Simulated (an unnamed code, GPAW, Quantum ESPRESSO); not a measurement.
# Bands by layer and vacuum level of the (001) face of ScSi2 (slab Sc3Si4), part 2 of 7

Aim: the bands that angle-resolved photoemission would see on the (001) face of ScSi2 (slab Sc3Si4), and the vacuum level.

unnamed code, Quantum ESPRESSO 7.5 and GPAW 26.7.0; DFT, PBEsol, plane-wave PAW, default files, scalar-relativistic (the session's first sound run).

So far, work function, upper face (eV): step 2 (relaxation) 3.89.

**3. Layer-resolved bands, DOS and potential (continued)**

A(k,E), top over k along the path and E. Zero: Fermi level.

Values in eV⁻¹, 12 rows by 16 columns, each cell a mean:
```
0.61 0.82 0.75 0.89 1.79 1.28 0.67 0.89 1.77 1.95 1.05 0.58 0.54 0.76 0.86 0.61
2.05 1.63 1.42 1.17 0.71 1.27 1.63 1.63 1.11 0.75 0.59 1.06 1.15 1.29 1.61 1.96
0.19 0.61 0.89 1.34 2.08 2.01 1.76 1.71 1.28 1.04 1.02 0.56 0.44 0.36 0.38 0.27
0.04 0.10 0.59 0.79 0.36 0.37 0.77 0.64 0.85 0.90 0.31 0.08 0.07 0.18 0.21 0.04
0.22 0.38 0.29 0.18 0.33 0.43 0.46 0.44 0.42 0.43 0.90 0.78 0.60 0.74 0.42 0.20
0.66 0.44 0.12 0.03 0.04 0.16 0.91 0.44 0.07 0.05 0.13 0.48 0.50 0.21 0.41 0.63
0.52 0.33 0.33 0.06 0.21 1.16 1.05 1.28 0.81 0.17 0.18 0.41 0.68 0.73 0.58 0.56
0.04 0.25 0.20 0.53 1.03 0.63 0.08 0.30 0.66 1.18 1.08 0.71 0.52 0.19 0.07 0.03
0.02 0.03 0.34 0.85 0.77 0.51 0.43 0.44 0.80 0.20 0.41 0.60 0.70 0.61 0.03 0.02
0.04 0.25 0.78 0.52 0.58 0.05 0.04 0.04 0.21 0.72 0.10 0.03 0.03 0.34 0.46 0.04
0.58 0.69 0.14 0.56 0.15 0.30 0.30 0.31 0.25 0.44 0.16 0.01 0.01 0.02 0.49 0.59
0.37 0.05 0.44 0.20 0.02 0.02 0.03 0.02 0.02 0.05 0.51 0.02 0.01 0.01 0.03 0.35
```
Columns: k along the path (Å⁻¹) from 0 to 2.71; rows upwards: E (eV) from -7.7 to 1.40.

A(k,E), middle over k along the path and E. Zero: Fermi level.

Values in eV⁻¹, 12 rows by 16 columns, each cell a mean:
```
0.48 0.36 0.20 0.55 0.82 0.47 0.39 0.36 0.70 1.05 1.10 0.68 0.56 0.56 0.49 0.46
0.36 0.44 0.50 0.32 0.24 0.81 1.18 1.13 0.75 0.57 0.28 0.18 0.08 0.17 0.27 0.32
0.06 0.25 0.39 0.64 1.31 1.22 0.56 0.76 0.80 0.33 0.28 0.32 0.37 0.25 0.20 0.09
0.03 0.08 0.51 0.91 0.43 0.28 0.80 0.57 0.56 0.72 0.20 0.05 0.05 0.14 0.15 0.03
0.26 0.42 0.51 0.30 0.31 0.39 0.40 0.40 0.42 0.54 0.88 0.40 0.26 0.45 0.36 0.23
0.92 0.77 0.21 0.03 0.03 0.09 0.37 0.20 0.05 0.05 0.25 0.79 0.48 0.26 0.60 0.86
1.00 0.47 0.36 0.05 0.12 0.65 0.72 0.77 0.47 0.11 0.18 0.52 1.18 1.28 1.10 1.10
0.06 0.46 0.28 0.43 0.64 0.40 0.05 0.21 0.41 0.79 0.74 0.68 0.59 0.30 0.11 0.05
0.02 0.04 0.48 0.65 0.54 0.40 0.33 0.34 0.58 0.15 0.55 0.48 0.41 0.36 0.03 0.02
0.02 0.13 0.45 0.56 0.62 0.06 0.04 0.05 0.24 0.78 0.15 0.02 0.02 0.20 0.25 0.02
0.28 0.39 0.09 0.37 0.24 0.52 0.53 0.53 0.43 0.32 0.10 0.01 0.01 0.01 0.28 0.29
0.24 0.03 0.28 0.14 0.02 0.03 0.04 0.04 0.02 0.04 0.32 0.01 0.01 0.01 0.02 0.22
```
Columns: k along the path (Å⁻¹) from 0 to 2.71; rows upwards: E (eV) from -7.7 to 1.40.

Peaks of A(k,E) at the labelled points: for each region the eleven nearest the zero at most, each over 6 % of that point's highest, and the highest may be left out; weight and spread sum the levels within three half widths or 0.3 eV, so near peaks share levels. Peaks of the spectral function, the first 40 of 75 rows:

```csv
point,weight on,E (eV),A (1/eV),weight near the peak,rms spread of levels (eV)
K,total,-7.16,4.066,1,0
K,total,-6.62,4.058,1,0
K,total,-3.38,8.051,2,0
K,total,-2.56,8.012,2,0
K,total,0.14,8.646,4,0.136
K,total,0.42,8.652,4,0.136
K,total,1.28,4.662,2,0.147
K,top,-7.16,1.531,0.376,0
K,top,-6.62,1.659,0.41,0
K,top,-3.38,2.018,0.499,0
K,top,-2.56,2.434,0.608,0
K,top,0.14,3.927,1.864,0.136
K,top,0.42,4.106,1.864,0.136
K,top,1.28,1.594,0.629,0.146
K,middle,-7.16,0.999,0.247,0
K,middle,-6.62,0.736,0.179,0
K,middle,-3.38,4.013,1,0
K,middle,-2.56,3.14,0.783,0
K,middle,0.14,0.79,0.272,0.127
K,middle,0.42,0.439,0.272,0.127
K,middle,1.28,1.471,0.74,0.145
Γ,total,-6.72,3.946,1,0
Γ,total,-5.1,3.994,1,0
Γ,total,-3.38,8.281,2,0
Γ,total,-2.96,8.231,2,0
Γ,total,-2.14,4.168,1,0
Γ,total,-1.04,8.227,2,0
Γ,total,-0.48,5.329,3,0.103
Γ,total,-0.28,9.089,4,0.16
Γ,total,-0.04,5.253,3,0.11
Γ,total,0.5,10.27,3,0.04
Γ,top,-6.72,1.049,0.265,0
Γ,top,-5.1,1.441,0.361,0
Γ,top,-3.38,2.996,0.719,0
Γ,top,-2.96,3.491,0.854,0
Γ,top,-2.14,1.44,0.343,0
Γ,top,-1.04,2.618,0.629,0
Γ,top,-0.48,2.323,1.343,0.102
Γ,top,-0.28,4.07,1.789,0.159
Γ,top,-0.04,2.308,1.35,0.11
```

The DOS has structure finer than the step of the table below, so its rows give means over 2 eV, whole bins alone (the curve runs from -30.0 to 1.12 eV). Peaks (eV: height): total -28.4: 35.4, -28.0: 20.2, 0.3: 7.53; Si 3p -4.8: 3.03, -4.3: 2.83, -3.8: 2.70, -3.3: 1.95; Sc 3d -1.8: 2.20, -1.0: 1.96, 0.3: 5.14; Si 3s -12.9: 0.904, -12.5: 0.940, -11.7: 0.813, -11.0: 1.37; Sc 4s -2.0: 0.308, -0.5: 1.75.

* holds the states left over by the projection beside any projected weight of its own. The DOS by E, zero at the Fermi level; means over each step; values in states/eV/cell:

```csv
E (eV),total,Si 3p,Sc 3d,Si 3s,Sc 4s,Sc 4p*,Sc 3p
-28,9.00,0.0983,0.00512,0.0154,0.00745,0,8.87
-26,0,0,0,0,0,0,0
-24,0,0,0,0,0,0,0
-22,0,0,0,0,0,0,0
-20,0,0,0,0,0,0,0
-18,0,0,0,0,0,0,0
-16,0,0,0,0,0,0,0
-14,0.186,0.0134,0.00230,0.126,0.0419,0.00237,0
-12,1.29,0.314,0.0701,0.783,0.0975,0.0261,0
-10,0.934,0.377,0.0859,0.441,0.0146,0.0160,0
-8,0.937,0.518,0.0875,0.307,0.0116,0.0129,0
-6,1.95,1.48,0.184,0.155,0.106,0.0282,0
-4,2.84,2.18,0.443,0.0414,0.112,0.0574,0
-2,2.31,0.772,1.19,0.100,0.128,0.116,0
0,4.77,0.680,2.93,0.217,0.586,0.360,0
```

Sums over each group's atoms; a table of it gives point samples, which can step over narrow peaks. DOS of the group against E, zero at the Fermi level; 7 of 13 lines; values in states/eV:

```csv
E (eV),layer 2: Si 3p,other layers: Si 3p,layer 1: Sc 3d,other layers: Sc 3d,layer 3: Sc 3d,layer 2: Si 3s,other layers: Si 3s
-29,5.2e-5,5.2e-5,0,0,1.9e-6,1.3e-5,1.3e-5
-28,0.110,0.110,0.00172,0.00172,0.00590,0.0149,0.0149
-27,0,0,0,0,0,0,0
-26,0,0,0,0,0,0,0
-25,0,0,0,0,0,0,0
-24,0,0,0,0,0,0,0
-23,0,0,0,0,0,0,0
-22,0,0,0,0,0,0,0
-21,0,0,0,0,0,0,0
-20,0,0,0,0,0,0,0
-19,0,0,0,0,0,0,0
-18,0,0,0,0,0,0,0
-17,0,0,0,0,0,0,0
-16,0,0,0,0,0,0,0
-15,0,0,0,0,0,0,0
-14,4.5e-6,4.5e-6,0,0,3.8e-6,2.7e-4,2.7e-4
-13,0.0550,0.0550,0.00572,0.00572,0.00656,0.355,0.355
-12,0.151,0.151,0.0173,0.0173,0.0309,0.360,0.360
-11,0.319,0.319,0.0468,0.0468,0.0874,0.577,0.577
-10,0.0294,0.0294,0.00431,0.00431,0.00661,0.0380,0.0380
-9,0.400,0.400,0.0349,0.0349,0.0491,0.272,0.272
-8,0.208,0.208,0.0205,0.0205,0.0300,0.121,0.121
-7,0.351,0.351,0.0285,0.0285,0.0486,0.110,0.110
-6,0.837,0.837,0.0538,0.0538,0.0896,0.0857,0.0857
-5,1.35,1.35,0.107,0.107,0.171,0.0672,0.0672
-4,1.04,1.04,0.0961,0.0961,0.148,0.0112,0.0112
-3,0.609,0.609,0.122,0.122,0.346,0.00123,0.00123
-2,0.541,0.541,0.566,0.566,0.734,0.0918,0.0918
-1,0.332,0.332,0.506,0.506,0.647,0.0756,0.0756
0,0.374,0.374,1.42,1.42,0.433,0.0977,0.0977
1,0.263,0.263,1.64,1.64,1.03,0.0595,0.0595
```

Simulated valence spectra by photon energy, shown to 13 eV, since a deeper line would dwarf them at some energies; the 100 % can be that line's tail at the edge; this run's widths, added to any smearing of the DOS itself: Gaussian 0.6 eV, Lorentzian 0.2 eV plus 0.08 an eV of depth. The intensity by binding energy, zero at the Fermi level; values in % of the maximum within 13 eV:

```csv
binding energy (eV),21.2 eV,100 eV,1486.7 eV,8047.8 eV,9251.7 eV
-1.0,3.96,4.34,6.60,4.66,4.53
-0.5,13.7,14.0,14.2,11.5,11.4
0.0,67.5,67.2,60.3,56.9,56.8
0.5,98.7,98.7,98.8,98.2,98.2
1.0,82.2,80.7,67.4,54.1,53.5
1.5,76.7,75.1,56.5,37.3,36.5
2.0,74.5,74.0,58.6,37.2,36.3
2.5,46.2,48.0,42.7,23.4,22.6
3.0,34.8,39.5,41.0,18.0,17.0
3.5,31.0,39.5,48.7,20.9,19.7
4.0,26.5,38.0,55.7,26.1,24.8
4.5,24.5,37.6,62.3,32.8,31.4
5.0,21.9,34.7,63.3,36.6,35.2
5.5,17.0,28.0,57.4,36.6,35.4
6.0,13.7,23.5,54.2,37.7,36.6
6.5,10.8,18.9,49.4,37.0,36.1
7.0,8.44,14.9,45.2,36.7,35.9
7.5,7.18,12.9,45.1,39.2,38.4
8.0,7.02,12.9,50.0,45.4,44.5
8.5,7.27,13.8,57.2,53.5,52.5
9.0,7.14,13.9,61.0,58.2,57.2
9.5,5.93,12.0,56.1,54.2,53.2
10.0,5.01,10.8,55.3,54.7,53.8
10.5,5.36,12.6,69.5,71.2,70.1
11.0,4.93,14.3,83.6,87.6,86.3
11.5,-,13.7,85.9,91.1,89.8
12.0,-,12.2,82.6,88.5,87.3
12.5,-,10.3,76.2,82.1,81.0
```

Maxima picked by a test of local sharpness, so broad peaks and shoulders can be missing; peaks within 0.45 eV of a curve's cut are left out. Valence peaks, by row:

```csv
photon energy (eV),binding energy (eV),height (% of the maximum within 13 eV),main shell,its share (%)
21.2,1.75,79.18,Sc 3d,96.39
21.2,0.4,100,Sc 3d,96.4
100,28.3,135.7,Sc 3p,99.48
100,11.1,14.38,Si 3s,41.8
100,8.8,14.1,Si 3p,36.17
100,3.25,39.98,Sc 3d,63.26
100,1.8,78.01,Sc 3d,86.59
100,0.4,100,Sc 3d,88.36
1487,28.25,1317,Sc 3p,99.84
1487,11.35,86.18,Si 3s,80.19
1487,8.95,61.11,Si 3s,70.36
1487,4.8,64.31,Si 3p,59.87
1487,1.85,60.26,Sc 3d,27.72
1487,0.45,100,Sc 4s,33.83
8048,28.25,570,Sc 3p,99.69
8048,11.4,91.15,Si 3s,90.25
8048,9,58.29,Si 3s,87.99
8048,5.95,37.69,Si 3s,57.6
8048,1.8,38.84,Si 3s,45.7
8048,0.45,100,Sc 4s,59.75
9252,28.25,514,Sc 3p,99.66
9252,11.4,89.86,Si 3s,90.62
9252,9,57.22,Si 3s,88.73
9252,6,36.57,Si 3s,59.23
9252,1.8,37.98,Si 3s,46.27
9252,0.45,100,Sc 4s,61.02
```

The planar mean, electrostatic potential oscillates, so the rows of the table below give means over windows of 2.03 Å about each position, cut where the curve ends. Its maxima inside the range that stand out by 2 % of the span (Å: eV): 8.0: -4.99, 10.0: -3.77, 11.7: -3.77, 13.8: -4.99. Its minima: 7.2: -10.4, 9.0: -19.5, 10.9: -10.3, 12.8: -19.5, 14.5: -10.4.

From the Fermi level. Table of planar mean, electrostatic potential by z; means over each step:

```csv
z (Å),"planar mean, electrostatic potential (eV)"
1.01,3.89
3.04,3.87
5.08,3.00
7.11,-6.05
9.14,-11.6
11.17,-6.88
13.20,-11.8
15.23,-3.74
17.26,3.60
19.29,3.88
21.32,3.89
```

The intensity has structure finer than the step of the table below, so its rows give means over 1 eV, whole bins alone (the curve runs from -30.0 to 1.43 eV). Peaks (eV: height): Sc L-alpha -0.5: 99.8; Si K-beta -4.5: 99.9; Si K-beta, E along x -5.0: 89.8; Si K-beta, E along y -5.0: 89.8; Si K-beta, E along z -3.7: 156.

Shapes are the site's partial DOS without matrix elements, which overweights lines from ligand s bands. Table of intensity by emission energy less the core level's binding energy, zero at the Fermi level; means over each step; values in % of the unpolarised maximum:

```csv
emission energy less the core level's binding energy (eV),Sc L-alpha,Si K-beta,"Si K-beta, E along x","Si K-beta, E along y","Si K-beta, E along z","Si L2,3"
-29,0.152,1.87,1.72,1.72,2.17,1.16
-28,0.180,2.23,2.02,2.02,2.63,1.39
-27,0.131,1.55,1.42,1.42,1.81,0.958
-26,0.0926,0.919,0.869,0.869,1.02,0.647
-25,0.0797,0.633,0.624,0.624,0.650,0.559
-24,0.0784,0.520,0.535,0.535,0.492,0.565
-23,0.0825,0.484,0.515,0.515,0.422,0.620
-22,0.0903,0.490,0.536,0.536,0.396,0.716
-21,0.102,0.524,0.588,0.588,0.395,0.857
-20,0.117,0.584,0.670,0.670,0.412,1.06
-19,0.138,0.677,0.793,0.793,0.444,1.37
-18,0.167,0.813,0.973,0.973,0.493,1.85
-17,0.210,1.02,1.25,1.25,0.560,2.68
-16,0.279,1.36,1.71,1.71,0.654,4.32
-15,0.413,2.02,2.63,2.63,0.791,8.66
-14,0.771,3.64,4.96,4.96,1.02,25.8
-13,1.81,7.69,10.8,10.8,1.38,67.2
-12,3.69,13.6,19.5,19.5,1.76,94.2
-11,5.17,17.4,25.0,25.0,2.19,93.5
-10,4.66,19.0,27.1,27.1,2.89,61.0
-9,5.52,26.1,36.9,36.9,4.42,59.1
-8,5.76,29.3,39.7,39.7,8.49,46.6
-7,6.97,41.4,50.0,50.0,24.2,32.5
-6,11.1,67.2,72.6,72.6,56.6,25.4
-5,17.8,93.0,87.4,87.4,104,18.2
-4,24.5,93.4,65.4,65.4,149,8.23
-3,37.4,64.6,30.0,30.0,134,6.53
-2,72.8,44.9,22.3,22.3,90.2,18.6
-1,90.4,35.3,27.4,27.4,50.6,28.3
0,65.5,20.2,17.5,17.5,23.9,23.5
```

Recipe: projected DOS times atomic cross section and asymmetry factor (unpolarised light, 54.7° from the beam), occupied states only, Fermi edge at 300 K, a Lorentzian width of 0.2 eV growing by 0.08 eV per eV of binding energy, and a resolution of 0.6 eV. Each atom is damped by exp[−depth/(λ cos θ)], θ = 30° from the normal, λ from the universal curve. Curves are cut 10 eV under the photon energy, above any shell that the free atom's threshold puts out of reach, or at the lower edge of the window: 11.2 eV at 21.2 eV, 30 eV at 100 eV, 30 eV at 1486.7 eV, 30 eV at 8047.8 eV and 30 eV at 9251.7 eV. A star in tables and legends marks shells that hold the states left over by the projection (1.2 % of the filled ones), a stand-in for orbitals that the files don't project on. Matrix elements of the solid and inelastic losses aren't modelled, nor non-dipole terms, which matter above 3 keV.

How the area divides among the shells (%):

```csv
shell,21.2 eV,100 eV,1486.7 eV,8047.8 eV,9251.7 eV
Sc 4s,0.7,0.7,1.5,5.3,5.9
Sc 3p,0.0,49.2,83.7,71.3,69.5
Sc 3d,89.7,33.2,1.4,0.2,0.2
Si 3s,1.5,4.5,8.9,20.9,22.4
Si 3p,7.9,12.3,4.3,2.1,2.0
```

Regions along c: top from 12.3 to 18.5 Å, middle from 9.5 to 12.3 Å.

States with weight above 0.08 nearest the zero at K of the zone, within the window kept, -7.9 to 1.4 eV (levels that the program groups as degenerate share a row):

```csv
E (eV),"weight, total","weight, top","weight, middle"
-7.16,1.00,0.38,0.25
-6.63,1.00,0.41,0.18
-3.38,2.00,0.50,1.00
-2.57,2.00,0.61,0.78
0.14,2.00,0.91,0.18
0.41,2.00,0.96,0.09
1.28,1.00,0.34,0.32
```

States with weight above 0.08 nearest the zero at Γ of the zone, within the window kept, -7.9 to 1.4 eV (levels that the program groups as degenerate share a row):

```csv
E (eV),"weight, total","weight, top","weight, middle"
-5.11,1.00,0.36,0.28
-3.38,2.00,0.72,0.56
-2.95,2.00,0.85,0.29
-2.13,1.00,0.34,0.31
-1.04,2.00,0.63,0.74
-0.49,1.00,0.44,0.12
-0.28,2.00,0.90,0.19
-0.04,1.00,0.45,0.10
0.49,2.00,0.56,0.89
0.57,1.00,0.45,0.09
```

States with weight above 0.08 nearest the zero at M of the zone, within the window kept, -7.9 to 1.4 eV (levels that the program groups as degenerate share a row):

```csv
E (eV),"weight, total","weight, top","weight, middle"
-4.67,1.00,0.40,0.19
-3.94,1.00,0.26,0.49
-3.36,1.00,0.24,0.53
-3.31,1.00,0.29,0.42
-2.50,1.00,0.35,0.30
-2.26,1.00,0.44,0.12
-0.57,1.00,0.34,0.32
0.46,1.00,0.49,0.01
0.49,1.00,0.50,0.01
1.06,1.00,0.27,0.46
```

The largest force component on a free atom is 0.006 eV/Å, so the atoms are at rest for these settings too. At the Fermi level the DOS is 4.81 states/eV a cell, and on the broadened curves Sc 3d holds 64 % of the total there.

The run (unnamed code, SCF, states at listed k-points, fields at the nuclei and DOS, PBEsol, Sc3Si4, 7 atoms, k-mesh 12×12×1, cutoff 420 eV) took 10 s on 4 threads of Arm Neoverse V1, shared host.

(Part 2 of 7 ends here.)

[Logs are printed without paths, hosts, clocks, repeated set-up lines and the standing remarks that a program may print on its own settings, such as how far it seeks lower states.]

[Hosts, paths, dates, database ids (printed as entryN), source tags and the programs' standing remarks are cut or masked in the printed files.]

[Maps of the electrostatic potential energy from the unnamed code leave out the sawtooth potential of an applied field or a dipole correction, so their vacuum need not be flat; work functions include it.]
